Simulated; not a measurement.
# TePtSe (model structure): convergence and level of theory in optics

How far do the settings move the optical read-outs of TePtSe (model structure)? The structure is a model built here, which may or may not match a known phase.

Method: DFT, PBE, plane-wave PAW, default files, scalar-relativistic, independent-particle optical response without local fields.

Most raw output is cut from this account.

**1. Set-up**

The cell holds 3 atoms: 1 Pt, 1 Te and 1 Se. Its edges and angles: a = 3.852 Å, b = 3.852 Å, c = 28.796 Å, α = 90.0°, β = 90.0°, γ = 120.0°. The Te of the upper face replaced by Se in a single layer of Te2Pt. Vacuum lies along c. The height across the vacuum is the one that the program set for its solve, not the one typed.

Coordinates:

```cif
data_structure
_symmetry_space_group_name_H-M 'P 1'
_symmetry_Int_Tables_number 1
_cell_length_a 3.8523
_cell_length_b 3.8523
_cell_length_c 28.7965
_cell_angle_alpha 90.000
_cell_angle_beta 90.000
_cell_angle_gamma 120.000
_cell_volume 370.10
loop_
_atom_site_label
_atom_site_type_symbol
_atom_site_fract_x
_atom_site_fract_y
_atom_site_fract_z
_atom_site_occupancy
Pt1 Pt 0.33333 0.66667 0.32296 1
Te2 Te 0.66667 0.33333 0.27959 1
Se3 Se 0.00000 0.00000 0.36634 1
```

**2. Relaxation**

Spectra hang on bond lengths, so the cell is first brought to its minimum.

This step: DFT, PBE, plane-wave PAW, default files, scalar-relativistic, relaxation.

Contents of input.yaml:

```yaml
crystal:
  lattice:
    - [3.85232524, 0.0, 0.0]
    - [-1.92616262, 3.33621152, 0.0]
    - [0.0, 0.0, 18.6005]
  atoms:
    - { symbol: Pt, position: [0.33333333, 0.66666667, 0.5] }
    - { symbol: Te, position: [0.66666667, 0.33333333, 0.43284462] }
    - { symbol: Se, position: [0.0, 0.0, 0.56715538] }
  periodic: [true, true, false]
kpoints:
  mp_grid: { grid: [8, 8, 1] }
scf:
  occupations: { method: fermi_dirac, width: 0.05 }
hamiltonian:
  xc: pbe
  pseudopotentials: { kind: paw }
output:
  forces: true
  stress: true
relax:
  f_tol: 0.02
  max_steps: 50
  cell: {}
```

The run is started by

```console
$ dft run input.yaml --threads 4 --pin off --max-ram 8192MiB --backend cpu --events-out ev --progress --plain --runs-dir out
```

Elapsed: 11 s, on 4 threads of Intel Xeon 6975P-C (Granite Rapids), shared host; peak memory 0.74 GiB.

With the open boundary the program solves in a cell lengthened to 28.8 Å along the normal; volumes below are of that cell.

Step by step:

```tsv
step	energy less that of the first step (eV)	largest force component (eV/Å)	volume (Å³)
1	0.0000	2.1355	370.10
2	-0.1752	0.8360	375.55
3	-0.2155	0.2525	374.99
4	-0.2192	0.0183	375.43
5	-0.2197	0.0338	377.24
6	-0.2198	0.0041	377.85
7*	-0.2201	0.0041	377.85
```

Relaxation steps marked * repeat the geometry before them on a plane-wave basis chosen anew for their cell, so energy and pressure can jump there.

The run keeps the 6 symmetry operations that it works with, so distortions that break them were not tested.

```tsv
cell as run	before	after	change
a (Å)	3.852	3.892	+1.0 %
b (Å)	3.852	3.892	+1.0 %
```

The atoms that moved most (Å, along periodic axes as changes of fractional coordinates times the final cell, across vacuum about the mean position):

```tsv
atom	dx	dy	dz	length
Te2	0.000	0.000	-0.119	0.119
Se3	0.000	0.000	0.079	0.079
Pt1	0.000	0.000	0.040	0.040
```

Final coordinates:

```xyz
3
Lattice="3.8925 0.0000 0.0000 -1.9462 3.3710 0.0000 0.0000 0.0000 28.7965" Properties=species:S:1:pos:R:3
Pt    0.0000    2.2473    9.3399
Te    1.9462    1.1237    7.9324
Se    0.0000    0.0000   10.6285
```

The relaxation ends with a largest force component of 0.0041 eV/Å.

**3. Spectrum**

The spectrum is a sum over vertical transitions between filled and empty bands at the fixed density, so many empty bands are needed.

This step: DFT, PBE, plane-wave PAW, default files, scalar-relativistic, independent-particle optical response without local fields.

Contents of input.yaml:

```yaml
crystal:
  lattice:
    - [3.8924600384, 0.0, 0.0]
    - [-1.9462300192, 3.3709692764, 0.0]
    - [0.0, 0.0, 28.7964945828]
  atoms:
    - { symbol: Pt, position: [0.3333333333, 0.6666666667, 0.3243405876] }
    - { symbol: Te, position: [0.6666666667, 0.3333333333, 0.2754630999] }
    - { symbol: Se, position: [0.0, 0.0, 0.3690902839] }
  periodic: [true, true, false]
kpoints:
  mp_grid: { grid: [8, 8, 1] }
scf:
  occupations: { method: fixed }
hamiltonian:
  xc: pbe
  pseudopotentials: { kind: paw }
output:
  optics:
    e_range: [0, 12]
    de: 0.05
    sigma: 0.1
    nscf_kmesh: { grid: [15, 15, 1] }
    bands: { spectra_wanted_up_to: 12 }
```

The job ended after 33 s (4 threads; peak memory 1.5 GiB).

Read-outs, printed or worked out from the files:

- static polarisability along x: 10.63 Å
- onset (0.5 % absorbance, or the direct gap if higher): 1.222 eV
- strongest absorbance peak: 5.610 eV
- peak absorbance: 20.01 %
- least direct gap on the mesh: 1.222 eV
- bands summed: 71
- spectra valid up to: 17.97 eV
- program's estimate of the k-sum error in Im epsilon: 0.11 %
- electrons in the f-sum: 22.03

The absorbance of the free sheet, E ∥ x or y has structure finer than the step of the table below, so its rows give means over 0.25 eV, whole bins alone (the curve runs from 0 to 12 eV). Peaks (eV: height): 1.500: 16.9, 2.600: 16.1, 5.600: 20.0, 10.950: 12.8.

The absorbance of the free sheet, E ∥ x or y by photon energy; means over each step:

```tsv
photon energy (eV)	absorbance of the free sheet, E ∥ x or y (%)
0.75	0
1.00	0.402
1.25	8.54
1.50	15.7
1.75	14.8
2.00	12.2
2.25	9.45
2.50	14.1
2.75	13.3
3.00	10.1
3.25	9.48
3.50	9.98
3.75	6.86
4.00	6.90
4.25	5.73
4.50	5.53
4.75	7.74
5.00	9.34
5.25	13.9
5.50	17.9
5.75	16.3
6.00	14.6
6.25	13.5
6.50	10.9
6.75	7.96
7.00	5.34
7.25	5.30
7.50	5.51
7.75	4.75
8.00	5.01
8.25	5.20
8.50	5.62
8.75	6.73
9.00	8.03
9.25	8.05
9.50	6.89
9.75	7.25
10.00	8.32
10.25	10.4
10.50	9.82
10.75	9.53
11.00	11.5
11.25	9.72
11.50	9.69
11.75	7.47
```

**4. Line width, 0.03 eV**

The broadening is typed; it stands in for lifetimes and for the finite mesh, and it sets peak heights.

input.yaml, as its differences from that of step 3:

```diff
@@ -21,3 +21,3 @@
     de: 0.05
-    sigma: 0.1
+    sigma: 0.03
     nscf_kmesh: { grid: [15, 15, 1] }
```

It took 37 s on 4 threads; peak memory 1.4 GiB.

This step gave:

```
static polarisability along x                       : 10.62 Å
strongest absorbance peak                           : 5.622 eV
peak absorbance                                     : 23.07 %
bands summed                                        : 70
spectra valid up to                                 : 18.00 eV
program's estimate of the k-sum error in Im epsilon : 0.08 %
electrons in the f-sum                              : 21.91
```

The absorbance of the free sheet has structure finer than the step of the table below, so its rows give means over 0.25 eV, whole bins alone (the curve runs from 0 to 12 eV). Peaks (eV: height): base run 1.500: 16.9, 2.600: 16.1, 5.600: 20.0, 10.950: 12.8; line width, 0.03 eV 1.500: 20.8, 2.550: 18.0, 3.550: 14.0, 5.600: 22.6, 10.350: 12.5, 10.950: 14.8, 11.350: 12.2.

The runs together. The absorbance of the free sheet by photon energy; means over each step:

```tsv
photon energy (eV)	base run (%)	line width, 0.03 eV (%)
0.75	0	0
1.00	0.402	0.0129
1.25	8.54	8.67
1.50	15.7	16.0
1.75	14.8	14.8
2.00	12.2	12.1
2.25	9.45	9.03
2.50	14.1	14.4
2.75	13.3	13.1
3.00	10.1	10.0
3.25	9.48	9.47
3.50	9.98	10.3
3.75	6.86	6.44
4.00	6.90	7.05
4.25	5.73	5.66
4.50	5.53	5.29
4.75	7.74	7.78
5.00	9.34	9.17
5.25	13.9	14.0
5.50	17.9	18.0
5.75	16.3	16.0
6.00	14.6	14.7
6.25	13.5	13.5
6.50	10.9	10.8
6.75	7.96	7.89
7.00	5.34	5.30
7.25	5.30	5.28
7.50	5.51	5.59
7.75	4.75	4.68
8.00	5.01	5.00
8.25	5.20	5.17
8.50	5.62	5.59
8.75	6.73	6.73
9.00	8.03	8.11
9.25	8.05	8.09
9.50	6.89	6.87
9.75	7.25	7.26
10.00	8.32	8.17
10.25	10.4	10.6
10.50	9.82	9.71
10.75	9.53	9.19
11.00	11.5	12.0
11.25	9.72	9.55
11.50	9.69	9.74
11.75	7.47	7.32
```

The static polarisability stays at 10.6 Å, the least direct gap stays at 1.22 eV, the onset stays at 1.22 eV and the strongest peak goes from 5.61 to 5.62 eV, at about the same cost.

**5. Spin-orbit coupling**

Does spin-orbit coupling matter here? It needs spinor wave functions, so it costs several times more.

This step: DFT, PBE, plane-wave PAW, default files, with spin-orbit coupling, independent-particle optical response without local fields.

input.yaml, as its differences from that of step 4:

```diff
@@ -16,3 +16,6 @@
   xc: pbe
-  pseudopotentials: { kind: paw }
+  pseudopotentials: { kind: paw_fr }
+magnetization:
+  noncollinear: true
+  spin_orbit: true
 output:
@@ -21,3 +24,3 @@
     de: 0.05
-    sigma: 0.03
+    sigma: 0.1
     nscf_kmesh: { grid: [15, 15, 1] }
```

Run time: 4.3 min. Hardware: 4 threads; peak memory 3.8 GiB; 15 min of CPU time.

Read-outs, printed or worked out from the files:

- static polarisability along x: 10.67 Å
- onset (0.5 % absorbance, or the direct gap if higher): 1.068 eV
- strongest absorbance peak: 5.753 eV
- peak absorbance: 15.61 %
- least direct gap on the mesh: 1.068 eV
- bands summed: 143
- spectra valid up to: 17.92 eV
- electrons in the f-sum: 22.11

The absorbance of the free sheet has structure finer than the step of the table below, so its rows give means over 0.25 eV, whole bins alone (the curve runs from 0 to 12 eV). Peaks (eV: height): base run 1.500: 16.9, 2.600: 16.1, 5.600: 20.0, 10.950: 12.8; spin-orbit coupling 1.600: 13.3, 5.750: 15.6, 10.750: 11.2.

The runs together. Table of absorbance of the free sheet by photon energy; means over each step:

```tsv
photon energy (eV)	base run (%)	spin-orbit coupling (%)
0.50	0	0
0.75	0	0.0116
1.00	0.402	2.39
1.25	8.54	9.75
1.50	15.7	13.1
1.75	14.8	12.0
2.00	12.2	11.5
2.25	9.45	12.1
2.50	14.1	11.3
2.75	13.3	12.1
3.00	10.1	10.6
3.25	9.48	10.4
3.50	9.98	10.4
3.75	6.86	7.73
4.00	6.90	7.62
4.25	5.73	6.75
4.50	5.53	6.79
4.75	7.74	9.81
5.00	9.34	10.8
5.25	13.9	13.3
5.50	17.9	15.1
5.75	16.3	15.3
6.00	14.6	13.6
6.25	13.5	12.9
6.50	10.9	10.9
6.75	7.96	8.45
7.00	5.34	6.80
7.25	5.30	5.99
7.50	5.51	6.06
7.75	4.75	5.45
8.00	5.01	5.56
8.25	5.20	5.56
8.50	5.62	6.12
8.75	6.73	7.70
9.00	8.03	7.76
9.25	8.05	7.41
9.50	6.89	7.31
9.75	7.25	7.69
10.00	8.32	8.34
10.25	10.4	9.25
10.50	9.82	9.92
10.75	9.53	10.7
11.00	11.5	9.21
11.25	9.72	9.07
11.50	9.69	8.67
11.75	7.47	8.52
```

The static polarisability goes from 10.6 to 10.7 Å, the least direct gap goes from 1.22 to 1.07 eV, the onset goes from 1.22 to 1.07 eV and the strongest peak goes from 5.61 to 5.75 eV, at 7.8 times the base run's time.

**6. One more variant**

In this try the input is made faulty on purpose, to show what that does.

This step: DFT, PBE, plane-wave PAW, default files, scalar-relativistic, independent-particle optical response without local fields.

input.yaml, the sections that differ from step 5:

```yaml
scf:
  occupations: { method: fixed }
  max_iter: 60
hamiltonian:
  xc: pbe
  pseudopotentials: { kind: paw }
output:
  optics:
    e_range: [0, 12]
    de: 0.05
    sigma: "0.1 ev"
    nscf_kmesh: { grid: [15, 15, 1] }
    bands: { spectra_wanted_up_to: 12 }
# crystal, kpoints: as in step 5
# magnetization: removed
```

Elapsed: 0.02 s, on 4 threads; peak memory 0.03 GiB.

The run ended with an error.

The program's message: “Error: YAML parse error: error: line 23 column 12: unknown unit factor `ev` — a unit is read by its exact case: `eV` is a unit here, `ev` is not”

The change that led to it: output.optics.sigma = "0.1 ev".

The base run's input doesn't have this fault.

**7. Scissors of 1 eV**

The gap is opened by hand; the transitions move up and the static response falls.

input.yaml, as its differences from that of step 6:

```diff
@@ -14,3 +14,2 @@
   occupations: { method: fixed }
-  max_iter: 60
 hamiltonian:
@@ -22,3 +21,4 @@
     de: 0.05
-    sigma: "0.1 ev"
+    sigma: 0.1
+    scissors: 1.0
     nscf_kmesh: { grid: [15, 15, 1] }
```

It took 33 s on 4 threads; peak memory 1.4 GiB.

This step gave:

- static polarisability along x: 7.315 Å
- onset (0.5 % absorbance, or the direct gap if higher): 2.222 eV
- strongest absorbance peak: 2.517 eV
- peak absorbance: 24.98 %
- least direct gap on the mesh: 2.222 eV
- bands summed: 65
- spectra valid up to: 17.76 eV
- program's estimate of the k-sum error in Im epsilon: 0.11 %
- electrons in the f-sum: 21.20

The absorbance of the free sheet has structure finer than the step of the table below, so its rows give means over 0.5 eV, whole bins alone (the curve runs from 0 to 12 eV). Peaks (eV: height): base run 1.50: 16.9, 2.60: 16.1, 5.60: 20.0, 10.95: 12.8; scissors of 1 eV 2.50: 24.9, 3.60: 20.9, 6.60: 22.6.

The runs together. Table of absorbance of the free sheet by photon energy; means over each step:

```tsv
photon energy (eV)	base run (%)	scissors of 1 eV (%)
0.5	0	0
1.0	1.62	0
1.5	14.5	0
2.0	12.1	2.78
2.5	13.0	21.7
3.0	10.3	17.1
3.5	9.22	17.2
4.0	6.51	13.3
4.5	6.07	11.5
5.0	9.87	8.00
5.5	17.2	7.31
6.0	14.5	11.6
6.5	11.0	19.7
7.0	5.59	16.5
7.5	5.31	12.4
8.0	5.02	6.33
8.5	5.70	5.97
9.0	7.83	5.61
9.5	7.06	6.32
10.0	8.61	8.62
10.5	9.91	7.74
11.0	10.5	9.39
11.5	9.38	10.7
```

The static polarisability goes from 10.6 to 7.31 Å, the least direct gap goes from 1.22 to 2.22 eV, the onset goes from 1.22 to 2.22 eV and the strongest peak, at 5.61 eV before, now lies at 2.52 eV, at about the same cost.

**8. Functional PBEsol**

The cell stays as it is, so only the potential changes with the functional.

This step: DFT, PBEsol, plane-wave PAW, default files, scalar-relativistic, independent-particle optical response without local fields.

input.yaml, as its differences from that of step 7:

```diff
@@ -15,3 +15,3 @@
 hamiltonian:
-  xc: pbe
+  xc: pbesol
   pseudopotentials: { kind: paw }
@@ -22,3 +22,2 @@
     sigma: 0.1
-    scissors: 1.0
     nscf_kmesh: { grid: [15, 15, 1] }
```

It took 34 s on 4 threads; peak memory 1.4 GiB; 2.1 min of CPU time.

Read-outs, printed or worked out from the files:

| Item | Value |
| --- | --- |
| static polarisability along x | 10.93 Å |
| onset (0.5 % absorbance, or the direct gap if higher) | 1.191 eV |
| strongest absorbance peak | 5.584 eV |
| peak absorbance | 20.08 % |
| least direct gap on the mesh | 1.191 eV |
| bands summed | 71 |
| spectra valid up to | 18.01 eV |
| program's estimate of the k-sum error in Im epsilon | 0.12 % |
| electrons in the f-sum | 22.08 |

The absorbance of the free sheet has structure finer than the step of the table below, so its rows give means over 0.25 eV, whole bins alone (the curve runs from 0 to 12 eV). Peaks (eV: height): base run 1.500: 16.9, 2.600: 16.1, 5.600: 20.0, 10.950: 12.8; functional PBEsol 1.500: 17.1, 2.550: 16.0, 5.600: 20.0, 10.950: 13.0.

The runs together. Table of absorbance of the free sheet by photon energy; means over each step:

```tsv
photon energy (eV)	base run (%)	functional PBEsol (%)
0.75	0	5.3e-5
1.00	0.402	0.749
1.25	8.54	9.74
1.50	15.7	15.9
1.75	14.8	14.6
2.00	12.2	11.7
2.25	9.45	9.29
2.50	14.1	14.3
2.75	13.3	12.9
3.00	10.1	9.83
3.25	9.48	9.41
3.50	9.98	9.93
3.75	6.86	6.85
4.00	6.90	6.83
4.25	5.73	6.05
4.50	5.53	5.77
4.75	7.74	8.27
5.00	9.34	9.88
5.25	13.9	14.8
5.50	17.9	18.4
5.75	16.3	15.6
6.00	14.6	14.2
6.25	13.5	13.5
6.50	10.9	10.4
6.75	7.96	8.00
7.00	5.34	5.43
7.25	5.30	5.28
7.50	5.51	5.38
7.75	4.75	4.80
8.00	5.01	5.19
8.25	5.20	5.26
8.50	5.62	5.69
8.75	6.73	6.85
9.00	8.03	8.13
9.25	8.05	8.16
9.50	6.89	6.90
9.75	7.25	7.31
10.00	8.32	8.52
10.25	10.4	10.4
10.50	9.82	9.63
10.75	9.53	9.88
11.00	11.5	11.6
11.25	9.72	9.64
11.50	9.69	9.46
11.75	7.47	7.26
```

The static polarisability goes from 10.6 to 10.9 Å, the least direct gap goes from 1.22 to 1.19 eV, the onset goes from 1.22 to 1.19 eV and the strongest peak goes from 5.61 to 5.58 eV, at about the same cost.

**9. The ladder**

Missteps, static runs and runs along another axis are left out of this table.

Times are for 4 threads of Intel Xeon 6975P-C (Granite Rapids), shared host. The series side by side:

```tsv
no.	run	static polarisability along x (Å)	onset (0.5 % absorbance, or the direct gap if higher) (eV)	strongest absorbance peak (eV)	time	memory (GiB)
1	spectrum	10.63	1.222	5.610	33 s	1.5
2	line width, 0.03 eV	10.62	1.222	5.622	37 s	1.4
3	spin-orbit coupling	10.67	1.068	5.753	4.3 min	3.8
4	scissors of 1 eV	7.315	2.222	2.517	33 s	1.4
5	functional PBEsol	10.93	1.191	5.584	34 s	1.4
```

**10. What came out**

| Item | Value |
| --- | --- |
| static polarisability along x | 10.6 Å |
| onset (0.5 % absorbance, or the direct gap if higher) | 1.22 eV |
| strongest absorbance peak | 5.61 eV |
| peak absorbance | 20.0 % |

**Reading.** The static polarisability, missteps apart, moves most in “scissors of 1 eV” (-31 %) and “functional PBEsol” (+3 %). It changes by under 1 % in “spin-orbit coupling” and “line width, 0.03 eV”. Lines 0.1 eV wide carry a tail of absorption under the direct gap, past the threshold already at 1.06 eV. Across the runs of step 9 the static polarisability along x runs from 7.31 Å (scissors of 1 eV) to 10.9 Å (functional PBEsol), while the wall time spans a factor of 7.8. Excitons and phonon-assisted transitions are missing, and so are local fields; PBE gaps are as a rule too small, which pulls the onset down and the polarisability up. In the base run ε includes the program's bounded estimate of what the bands above those summed add. Spin-orbit coupling is left out of the base run although heavy atoms are present. In the base run the cell is 28.8 Å high, and the in-plane polarisability is (ε − 1) times that height over 4π; a run in another cell uses its own height.

[Logs are printed without paths, hosts, clocks, repeated set-up lines and the standing remarks that a program may print on its own settings, such as how far it seeks lower states.]

[Hosts, paths, dates, database ids (printed as entryN), source tags and the programs' standing remarks are cut or masked in the printed files.]
